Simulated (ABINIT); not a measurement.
# CsI (Pm-3m): a self-consistent loop beyond G0W0, cycle by cycle, part 2 of 2

Wanted: G0W0 and self-consistent gaps of CsI (Pm-3m), with the cost of the cycles.

ABINIT 10.8.3; PBE and many-body steps on it, plane waves. Known limits of the many-body steps: not at the basis limit; no spin-orbit coupling.

So far. Step 17 (Self-consistent COHSEX, cycle 5): Against the cycle before, the gap moves by −0.044 eV.

## Step 19: Screening, 4×4×4 mesh, 118 bands, screening to 108.8 eV

This step: RPA screening on PBE from quasiparticle energies and orbitals, plane waves, norm-conserving pseudopotentials.

run.abi reads:

```
acell 3*1.0 Angstrom
rprim 
  4.566700000000 0.000000000000 0.000000000000
  0.000000000000 4.566700000000 0.000000000000
  0.000000000000 0.000000000000 4.566700000000
ntypat 2
znucl 55 53
natom 2
typat 1 2
xred 
  0.000000000000 0.000000000000 0.000000000000
  0.500000000000 0.500000000000 0.500000000000
pp_dirpath "pseudos"
pseudos "Cs.upf, I.upf"
ecut 31
ngkpt 4 4 4
nshiftk 1
shiftk 0 0 0
kptopt 1
chksymbreak 0
istwfk *1
occopt 1
irdwfk 1
optdriver 3
nband 118
ecuteps 4
inclvkb 2
awtr 1
symchi 1
gwcalctyp 27
nfreqre 1
nfreqim 0
irdqps 1
nqptdm 9
qptdm 
  0.2500000000 0.0000000000 0.0000000000
  0.5000000000 0.0000000000 0.0000000000
  0.2500000000 0.2500000000 0.0000000000
  0.5000000000 0.2500000000 0.0000000000
  0.5000000000 0.5000000000 0.0000000000
  0.2500000000 0.2500000000 0.2500000000
  0.5000000000 0.2500000000 0.2500000000
  0.5000000000 0.5000000000 0.2500000000
  0.5000000000 0.5000000000 0.5000000000
indata_prefix "in"
outdata_prefix "out"
tmpdata_prefix "tmp"
```

mrgscr.stdin reads:

```
2
merged
q0_SCR
out_SCR
1
```

Started as:

```
OMP_NUM_THREADS=1 mpirun -n 8 abinit run.abi > log; mrgscr < mrgscr.stdin
```

The job ended after 9 s (8 MPI ranks of AMD EPYC 9R45, shared host; peak memory 1.6 GiB).

This step gave:

| Item | Value |
| --- | --- |
| plasma frequency | 15.22 eV |
| plane waves in the screening matrix | 251 |

This screening reads the quasiparticle levels of the cycle before.

## Step 20: Self-consistent COHSEX, cycle 6

This step: self-consistent COHSEX on PBE, plane waves, norm-conserving pseudopotentials.

Changes to run.abi since step 19:

```diff
@@ -23,14 +23,10 @@
 irdwfk 1
-optdriver 3
+optdriver 4
 nband 118
-ecuteps 4
-inclvkb 2
-awtr 1
-symchi 1
 gwcalctyp 27
-nfreqre 1
-nfreqim 0
-irdqps 1
-nqptdm 9
-qptdm 
+ecutsigx 31
+symsigma 0
+nkptgw 10
+kptgw 
+  0.0000000000 0.0000000000 0.0000000000
   0.2500000000 0.0000000000 0.0000000000
@@ -44,2 +40,17 @@
   0.5000000000 0.5000000000 0.5000000000
+bdgw 
+  1 36
+  1 36
+  1 36
+  1 36
+  1 36
+  1 36
+  1 36
+  1 36
+  1 36
+  1 36
+ecuteps 4
+irdscr 1
+irdqps 1
+rhoqpmix 0.3
 indata_prefix "in"
```

Started as:

```
OMP_NUM_THREADS=1 mpirun -n 8 abinit run.abi > log
```

Elapsed: 74 s, on 8 MPI ranks; peak memory 5.8 GiB.

This step gave:

```
quasiparticle gap on the mesh                         : 7.26 eV
gap of the density functional on the mesh             : 3.883 eV
k of the valence top                                  : 0.5, 0.5, 0
k of the conduction bottom                            : 0, 0, 0
least direct quasiparticle gap on the computed points : 7.353 eV
```

Against the cycle before, the gap moves by −0.030 eV.

## Step 21: Screening, 4×4×4 mesh, 118 bands, screening to 108.8 eV

This step: RPA screening on PBE, plane waves, norm-conserving pseudopotentials.

run.abi reads:

```
acell 3*1.0 Angstrom
rprim 
  4.566700000000 0.000000000000 0.000000000000
  0.000000000000 4.566700000000 0.000000000000
  0.000000000000 0.000000000000 4.566700000000
ntypat 2
znucl 55 53
natom 2
typat 1 2
xred 
  0.000000000000 0.000000000000 0.000000000000
  0.500000000000 0.500000000000 0.500000000000
pp_dirpath "pseudos"
pseudos "Cs.upf, I.upf"
ecut 31
ngkpt 4 4 4
nshiftk 1
shiftk 0 0 0
kptopt 1
chksymbreak 0
istwfk *1
occopt 1
irdwfk 1
optdriver 3
nband 118
ecuteps 4
inclvkb 2
awtr 1
symchi 1
gwcalctyp 27
nfreqre 1
nfreqim 0
mbpt_sciss 3.622 eV
nqptdm 1
qptdm 
  0 0 0
indata_prefix "in"
outdata_prefix "out"
tmpdata_prefix "tmp"
```

Wall time 5 s (8 MPI ranks); peak memory 1.3 GiB.

Numbers from this step:

```yaml
eps_infinity_with_local_fields_on_this_mesh_along_the_program_s_q_direction: 2.501
the_same_without_local_fields: 2.895
plasma_frequency: 15.22 eV
plane_waves_in_the_screening_matrix: 251
```

This screening uses the functional's bands under a rigid shift, the mean opening of the cycle before.

## Step 22: Screening, 4×4×4 mesh, 118 bands, screening to 108.8 eV

This step: RPA screening on PBE from quasiparticle energies and orbitals, plane waves, norm-conserving pseudopotentials.

Changes to run.abi since step 21:

```diff
@@ -32,6 +32,14 @@
 nfreqim 0
-mbpt_sciss 3.622 eV
-nqptdm 1
+irdqps 1
+nqptdm 9
 qptdm 
-  0 0 0
+  0.2500000000 0.0000000000 0.0000000000
+  0.5000000000 0.0000000000 0.0000000000
+  0.2500000000 0.2500000000 0.0000000000
+  0.5000000000 0.2500000000 0.0000000000
+  0.5000000000 0.5000000000 0.0000000000
+  0.2500000000 0.2500000000 0.2500000000
+  0.5000000000 0.2500000000 0.2500000000
+  0.5000000000 0.5000000000 0.2500000000
+  0.5000000000 0.5000000000 0.5000000000
 indata_prefix "in"
```

mrgscr.stdin is that of step 19.

Started as:

```
OMP_NUM_THREADS=1 mpirun -n 8 abinit run.abi > log; mrgscr < mrgscr.stdin
```

The job ended after 8.2 s (8 MPI ranks; peak memory 1.6 GiB).

Numbers from this step:

```
plasma frequency                    : 15.22 eV
plane waves in the screening matrix : 251
```

This screening reads the quasiparticle levels of the cycle before.

## Step 23: Self-consistent COHSEX, cycle 7

This step: self-consistent COHSEX on PBE, plane waves, norm-conserving pseudopotentials.

Changes to run.abi since step 22:

```diff
@@ -23,14 +23,10 @@
 irdwfk 1
-optdriver 3
+optdriver 4
 nband 118
-ecuteps 4
-inclvkb 2
-awtr 1
-symchi 1
 gwcalctyp 27
-nfreqre 1
-nfreqim 0
-irdqps 1
-nqptdm 9
-qptdm 
+ecutsigx 31
+symsigma 0
+nkptgw 10
+kptgw 
+  0.0000000000 0.0000000000 0.0000000000
   0.2500000000 0.0000000000 0.0000000000
@@ -44,2 +40,17 @@
   0.5000000000 0.5000000000 0.5000000000
+bdgw 
+  1 36
+  1 36
+  1 36
+  1 36
+  1 36
+  1 36
+  1 36
+  1 36
+  1 36
+  1 36
+ecuteps 4
+irdscr 1
+irdqps 1
+rhoqpmix 0.3
 indata_prefix "in"
```

Started as:

```
OMP_NUM_THREADS=1 mpirun -n 8 abinit run.abi > log
```

The job ended after 71 s (8 MPI ranks; peak memory 5.8 GiB).

This step gave:

```
quasiparticle gap on the mesh                         : 7.243 eV
gap of the density functional on the mesh             : 3.883 eV
k of the valence top                                  : 0.5, 0.5, 0
k of the conduction bottom                            : 0, 0, 0
least direct quasiparticle gap on the computed points : 7.337 eV
```

Against the cycle before, the gap moves by −0.017 eV.

## Step 24: Screening, 4×4×4 mesh, 118 bands, screening to 108.8 eV

This step: RPA screening on PBE, plane waves, norm-conserving pseudopotentials.

run.abi reads:

```
acell 3*1.0 Angstrom
rprim 
  4.566700000000 0.000000000000 0.000000000000
  0.000000000000 4.566700000000 0.000000000000
  0.000000000000 0.000000000000 4.566700000000
ntypat 2
znucl 55 53
natom 2
typat 1 2
xred 
  0.000000000000 0.000000000000 0.000000000000
  0.500000000000 0.500000000000 0.500000000000
pp_dirpath "pseudos"
pseudos "Cs.upf, I.upf"
ecut 31
ngkpt 4 4 4
nshiftk 1
shiftk 0 0 0
kptopt 1
chksymbreak 0
istwfk *1
occopt 1
irdwfk 1
optdriver 3
nband 118
ecuteps 4
inclvkb 2
awtr 1
symchi 1
gwcalctyp 27
nfreqre 1
nfreqim 0
mbpt_sciss 3.608 eV
nqptdm 1
qptdm 
  0 0 0
indata_prefix "in"
outdata_prefix "out"
tmpdata_prefix "tmp"
```

Wall time 4.2 s (8 MPI ranks); peak memory 1.4 GiB.

This step gave:

- ε∞ with local fields, on this mesh, along the program's q direction: 2.503
- the same without local fields: 2.898
- plasma frequency: 15.22 eV
- plane waves in the screening matrix: 251

This screening uses the functional's bands under a rigid shift, the mean opening of the cycle before.

## Step 25: Screening, 4×4×4 mesh, 118 bands, screening to 108.8 eV

This step: RPA screening on PBE from quasiparticle energies and orbitals, plane waves, norm-conserving pseudopotentials.

Changes to run.abi since step 24:

```diff
@@ -32,6 +32,14 @@
 nfreqim 0
-mbpt_sciss 3.608 eV
-nqptdm 1
+irdqps 1
+nqptdm 9
 qptdm 
-  0 0 0
+  0.2500000000 0.0000000000 0.0000000000
+  0.5000000000 0.0000000000 0.0000000000
+  0.2500000000 0.2500000000 0.0000000000
+  0.5000000000 0.2500000000 0.0000000000
+  0.5000000000 0.5000000000 0.0000000000
+  0.2500000000 0.2500000000 0.2500000000
+  0.5000000000 0.2500000000 0.2500000000
+  0.5000000000 0.5000000000 0.2500000000
+  0.5000000000 0.5000000000 0.5000000000
 indata_prefix "in"
```

mrgscr.stdin is that of step 22.

Started as:

```
OMP_NUM_THREADS=1 mpirun -n 8 abinit run.abi > log; mrgscr < mrgscr.stdin
```

Elapsed: 8 s, on 8 MPI ranks; peak memory 1.6 GiB.

Numbers from this step:

```
plasma frequency                    : 15.22 eV
plane waves in the screening matrix : 251
```

This screening reads the quasiparticle levels of the cycle before.

## Step 26: Self-consistent COHSEX, cycle 8

This step: self-consistent COHSEX on PBE, plane waves, norm-conserving pseudopotentials.

Changes to run.abi since step 25:

```diff
@@ -23,14 +23,10 @@
 irdwfk 1
-optdriver 3
+optdriver 4
 nband 118
-ecuteps 4
-inclvkb 2
-awtr 1
-symchi 1
 gwcalctyp 27
-nfreqre 1
-nfreqim 0
-irdqps 1
-nqptdm 9
-qptdm 
+ecutsigx 31
+symsigma 0
+nkptgw 10
+kptgw 
+  0.0000000000 0.0000000000 0.0000000000
   0.2500000000 0.0000000000 0.0000000000
@@ -44,2 +40,17 @@
   0.5000000000 0.5000000000 0.5000000000
+bdgw 
+  1 36
+  1 36
+  1 36
+  1 36
+  1 36
+  1 36
+  1 36
+  1 36
+  1 36
+  1 36
+ecuteps 4
+irdscr 1
+irdqps 1
+rhoqpmix 0.3
 indata_prefix "in"
```

Started as:

```
OMP_NUM_THREADS=1 mpirun -n 8 abinit run.abi > log
```

The job ended after 66 s (8 MPI ranks; peak memory 5.8 GiB).

Numbers from this step:

- quasiparticle gap on the mesh: 7.238 eV
- gap of the density functional on the mesh: 3.883 eV
- k of the valence top: 0.5, 0.5, 0
- k of the conduction bottom: 0, 0, 0
- least direct quasiparticle gap on the computed points: 7.332 eV

Against the cycle before, the gap moves by −0.005 eV.

## Step 27: Side by side

Times are wall times on 8 MPI ranks of AMD EPYC 9R45, shared host, good to a factor of about two. A run's time includes the screening step that it read.

```tsv
run	mesh	bands	screening cutoff (eV)	DFT gap (eV)	gap on the mesh (eV)	direct (eV)	ε∞ used	time
G0W0	4×4×4	118	108.8	3.883	5.591	5.688	3.12	19 s
self-consistent COHSEX, cycle 1	4×4×4	118	108.8	3.883	6.626	6.714	3.12	81 s
self-consistent COHSEX, cycle 2	4×4×4	118	108.8	3.883	7.261	7.348	2.57	89 s
self-consistent COHSEX, cycle 3	4×4×4	118	108.8	3.883	7.359	7.448	2.50	86 s
self-consistent COHSEX, cycle 4	4×4×4	118	108.8	3.883	7.334	7.424	2.49	91 s
self-consistent COHSEX, cycle 5	4×4×4	118	108.8	3.883	7.290	7.383	2.49	90 s
self-consistent COHSEX, cycle 6	4×4×4	118	108.8	3.883	7.260	7.353	2.50	88 s
self-consistent COHSEX, cycle 7	4×4×4	118	108.8	3.883	7.243	7.337	2.50	84 s
self-consistent COHSEX, cycle 8	4×4×4	118	108.8	3.883	7.238	7.332	2.50	78 s
```

## Step 28: Results

| Property | Result |
| --- | --- |
| G0W0 | 5.591 eV |
| self-consistent COHSEX, cycle 1 | 6.626 eV |
| self-consistent COHSEX, cycle 2 | 7.261 eV |
| self-consistent COHSEX, cycle 3 | 7.359 eV |
| self-consistent COHSEX, cycle 4 | 7.334 eV |
| self-consistent COHSEX, cycle 5 | 7.290 eV |
| self-consistent COHSEX, cycle 6 | 7.260 eV |
| self-consistent COHSEX, cycle 7 | 7.243 eV |
| self-consistent COHSEX, cycle 8 | 7.238 eV |
| known limits | not at the basis limit; no spin-orbit coupling |

In words: Only the bands that the input lists are updated; the others, empty or deep, keep the functional's energies or take a rigid shift. Self-consistent COHSEX ends at 7.24 eV, +1.65 eV from G0W0, after 8 cycles that took 11 min beside the first screening; the last moved the gap by 0.005 eV. Bands and cutoff are finite, so the gap is not at the basis limit. The miss can reach some tenths of an eV and take either sign; the mesh is an error of its own. In the updated screening the q = 0 part is built from Kohn-Sham bands under a rigid shift, the other q from the quasiparticle levels. The many-body steps are scalar-relativistic: spin-orbit coupling is not in them.

[Paths, hosts, dates, memory and timing lines, banners, echoed tables and standing remarks are left out of the program output.]

[Logs are printed without paths, hosts, clocks, repeated set-up lines and the standing remarks that a program may print on its own settings, such as how far it seeks lower states.]

[Runs of the session that timed out or met a known fault of the program may be left out.]

[Hosts, paths, dates, database ids (printed as entryN), source tags and the programs' standing remarks are cut or masked in the printed files.]

[G0W0 gaps are taken among the corrected bands and points alone; a level outside them can change the order at an edge.]

[Where the unnamed code stands beside ABINIT at settings called matched, ABINIT's density can come from a denser mesh and the files from another edition; pairs whose starting gaps differed by over 0.03 eV were left out, so agreement reads better than it is.]
